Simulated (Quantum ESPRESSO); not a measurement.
**PbS (Galena): zone-centre phonons**

Which modes does PbS (Galena) have at the zone centre?

Method: DFT LDA, scalar-relativistic, plane waves, PseudoDojo norm-conserving pseudopotentials, in Quantum ESPRESSO 7.5.

Most raw output is cut from this account.

The database entry behind the starting cell differs from later determinations by our own check (about 0.1 % short), so it need not match the best structure at ambient conditions.

### Step 1. The structure

It takes space group Fm-3m (No. 225, cubic). Conventional cell: a = 5.931 Å, b = 5.931 Å, c = 5.931 Å, α = 90.00°, β = 90.00°, γ = 90.00°. Nearest to Pb lie 6 S at 2.97 Å. Nearest to S lie 6 Pb at 2.97 Å. Farther neighbours and most contacts between anions are not listed.

Coordinates:

```
Pb S
1.0
    -2.96575    0.00000    2.96575
     0.00000    2.96575    2.96575
    -2.96575    2.96575    0.00000
Pb S
1 1
Direct
  0.00000 0.00000 0.00000
  0.50000 0.50000 0.50000
```

### Step 2. A probe with smearing

A cheap run with smearing and empty bands tells whether the crystal has a gap, which decides between fixed occupations and smearing later on.

Input file probe.in:

```
&control
   calculation = 'scf'
   prefix = 'x'
   outdir = './tmp'
   pseudo_dir = './pseudo'
   tprnfor = .true.
   tstress = .true.
   verbosity = 'high'
/
&system
   ibrav = 2
   celldm(1) = 11.20891051
   nat = 2
   ntyp = 2
   ecutwfc = 62.0
   occupations = 'smearing'
   smearing = 'gaussian'
   degauss = 0.01
/
&electrons
   conv_thr = 1.0d-07
   mixing_beta = 0.7
   electron_maxstep = 100
/
ATOMIC_SPECIES
 Pb    207.2000  Pb.upf
 S      32.0600  S.upf
ATOMIC_POSITIONS crystal
 Pb     0.000000000   0.000000000   0.000000000
 S      0.500000000   0.500000000   0.500000000
K_POINTS automatic
 6 6 6 0 0 0
```

Run with:

```
> OMP_NUM_THREADS=1 mpirun -n 4 pw.x -nk 4 -in probe.in > probe.out
```

Wall time 3 s (4 MPI ranks of Arm Neoverse V1, shared host); 12 s of CPU time.

Read from the output:

```
volume per atom   : 26.09 Å³
pressure          : -2.657 GPa
gap on the k-mesh : 0.2440 eV
```

A gap of 0.24 eV on this mesh is too small to trust, so smearing is kept; the start stands at -2.7 GPa.

### Step 3. Relaxing the cell and atoms

The relaxation runs at a cutoff a fifth above that of the response, since stress converges more slowly with the basis than frequencies do. Forces and stress are brought to rest with tight thresholds.

Input file relax.in:

```
&control
   calculation = 'vc-relax'
   prefix = 'x'
   outdir = './tmp'
   pseudo_dir = './pseudo'
   tprnfor = .true.
   tstress = .true.
   forc_conv_thr = 2.0d-05
   etot_conv_thr = 1.0d-07
   nstep = 40
/
&system
   ibrav = 2
   celldm(1) = 11.20891051
   nat = 2
   ntyp = 2
   ecutwfc = 74
   occupations = 'smearing'
   smearing = 'gaussian'
   degauss = 0.002
/
&electrons
   conv_thr = 1.0d-11
   mixing_beta = 0.7
   electron_maxstep = 100
/
&ions
/
&cell
   press_conv_thr = 0.2
/
ATOMIC_SPECIES
 Pb    207.2000  Pb.upf
 S      32.0600  S.upf
ATOMIC_POSITIONS crystal
 Pb     0.000000000   0.000000000   0.000000000
 S      0.500000000   0.500000000   0.500000000
K_POINTS automatic
 10 10 10 0 0 0
```

Run with:

```
> OMP_NUM_THREADS=1 mpirun -n 4 pw.x -nk 4 -in relax.in > relax.out
```

Elapsed: 72 s, on 4 MPI ranks; 4.8 min of CPU time.

Step by step:

```csv
step,energy less that of the first step (eV),largest force (eV/Å),pressure (GPa),volume (Å³)
1,0.0000,0.0000,-2.57,52.17
2,-0.0094,0.0000,-1.85,51.49
3,-0.0174,0.0000,-0.66,50.48
4,-0.0185,0.0000,0.03,49.93
5,-0.0185,0.0000,0.00,49.95
6,-0.0185,0.0000,0.00,49.95
7,-0.0185,0.0000,0.00,49.95
```

```csv
"conventional cell, symmetrised",before,after,change
a (Å),5.931,5.846,-1.4 %
b (Å),5.931,5.846,-1.4 %
c (Å),5.931,5.846,-1.4 %
volume (Å³/atom),26.09,24.98,-4.3 %
```

The relaxed structure:

```
Pb S
1.0
    -2.92312    0.00000    2.92312
     0.00000    2.92312    2.92312
    -2.92312    2.92312    0.00000
Pb S
1 1
Cartesian
  0.0000 0.0000 0.0000
  -2.9231 2.9231 2.9231
```

The last row of the table of steps is pw.x's closing run on a basis chosen anew for the final cell, so its energy can jump.

This step gave:

```
volume per atom   : 24.98 Å³
pressure          : 0.001 GPa
gap on the k-mesh : 0.07770 eV
```

The volume changes by -4.3 % from the cell with which this run began.

### Step 4. Ground state

Perturbation theory inherits every error of the wavefunctions, so the threshold is set near the limit of the arithmetic. Smearing stays on, as the first look found no gap above 0.3 eV.

Input file scf.in:

```
&control
   calculation = 'scf'
   prefix = 'x'
   outdir = './tmp'
   pseudo_dir = './pseudo'
   tprnfor = .true.
   tstress = .true.
/
&system
   ibrav = 2
   celldm(1) = 11.04780645
   nat = 2
   ntyp = 2
   ecutwfc = 62.0
   occupations = 'smearing'
   smearing = 'gaussian'
   degauss = 0.002
/
&electrons
   conv_thr = 1.0d-12
   mixing_beta = 0.7
   electron_maxstep = 100
/
ATOMIC_SPECIES
 Pb    207.2000  Pb.upf
 S      32.0600  S.upf
ATOMIC_POSITIONS crystal
 Pb     0.000000000   0.000000000   0.000000000
 S      0.500000000   0.500000000   0.500000000
K_POINTS automatic
 12 12 12 0 0 0
```

Run with:

```
> OMP_NUM_THREADS=1 mpirun -n 4 pw.x -nk 4 -in scf.in > scf.out
```

Wall time 14 s (4 MPI ranks).

This step gave:

- pressure: -0.002 GPa
- gap on the k-mesh: 0.07750 eV

The cell stands at -0.002 GPa, close enough for phonons.

### Step 5. Zone-centre response

At q = 0 one unit cell holds all displacements; symmetry groups them into irreducible representations that are solved one by one. With smeared occupations no response to a homogeneous field can be asked.

Input file ph.in:

```
phonons
&inputph
   prefix = 'x'
   outdir = './tmp'
   fildyn = 'g.dyn'
   tr2_ph = 1.0d-18
   alpha_mix(1) = 0.4
   nmix_ph = 8
/
0.000000000000 0.000000000000 0.000000000000
```

Run with:

```
> OMP_NUM_THREADS=1 mpirun -n 4 ph.x -nk 4 -in ph.in > ph.out
```

Run time: 3.1 min. Hardware: 4 MPI ranks.

Numbers from this step:

```yaml
largest_acoustic_frequency_at_the_zone_centre_before_the_sum_rule: -1.08 cm⁻¹
highest_optical_zone_centre_mode_no_lo_to_term: 69.39 cm⁻¹
lowest_optical_zone_centre_mode: 69.39 cm⁻¹
```

The acoustic modes at Γ come out as far as 1.1 cm⁻¹ from zero, where they should vanish, a small numerical error.

### Step 6. Zone-centre analysis

A rigid shift of the crystal must cost nothing, but grids and finite bases break this; the acoustic sum rule is imposed before the matrix is diagonalised again.

Input file dynmat.in:

```
&input
   fildyn = 'g.dyn'
   asr = 'simple'
   fileig = 'dynmat.eig'
/
```

Run with:

```
> dynmat.x -in dynmat.in > dynmat.out
```

Elapsed: 0.46 s, on 1 thread.

Unit eigenvectors of the mass-weighted matrix after the sum rule; no LO-TO term. The modes at Γ (shares of kinetic energy by element, %):

```
mode  frequency (cm⁻¹)  symmetry  Pb %  S %
   1               0.0  acoustic    87   13
   2               0.0  acoustic    87   13
   3               0.0  acoustic    87   13
   4              69.4       T1u    13   87
   5              69.4       T1u    13   87
   6              69.4       T1u    13   87
```

Displacements in mode 5 (69.4 cm⁻¹), the largest set to 1:
```
Pb1 -0.04 -0.15  0.00
S2   0.28  1.00  0.00
```

The rule moves no optical mode by more than 0.1 cm⁻¹.

### Step 7. Outcome

| Item | Value |
| --- | --- |
| space group after relaxation | Fm-3m |
| volume per atom | 25.0 Å³ |
| gap on the k-mesh | 0.0775 eV |
| highest optical zone-centre mode (no LO-TO term) | 69.4 cm⁻¹ |
| imaginary optical modes at the zone centre (no q mesh in this session) | none |

At the LDA level the optical modes of PbS (Galena) at the zone centre lie at 69 cm⁻¹. The gap of the first level, 0.078 eV, is of the size of the smearing, so its band edges are partly filled; its soft modes are unreliable, and so are shifts counted from them. These are harmonic frequencies at zero temperature: anharmonic shifts and linewidths and thermal expansion are left out. Spin-orbit coupling is left out, which can matter for the heavy elements here.

[Host names and launcher messages were left out of these logs when they were recorded.]

[Logs are printed without paths, hosts, clocks, repeated set-up lines and the standing remarks that a program may print on its own settings, such as how far it seeks lower states.]

[Hosts, paths, dates, database ids (printed as entryN), source tags and the programs' standing remarks are cut or masked in the printed files.]
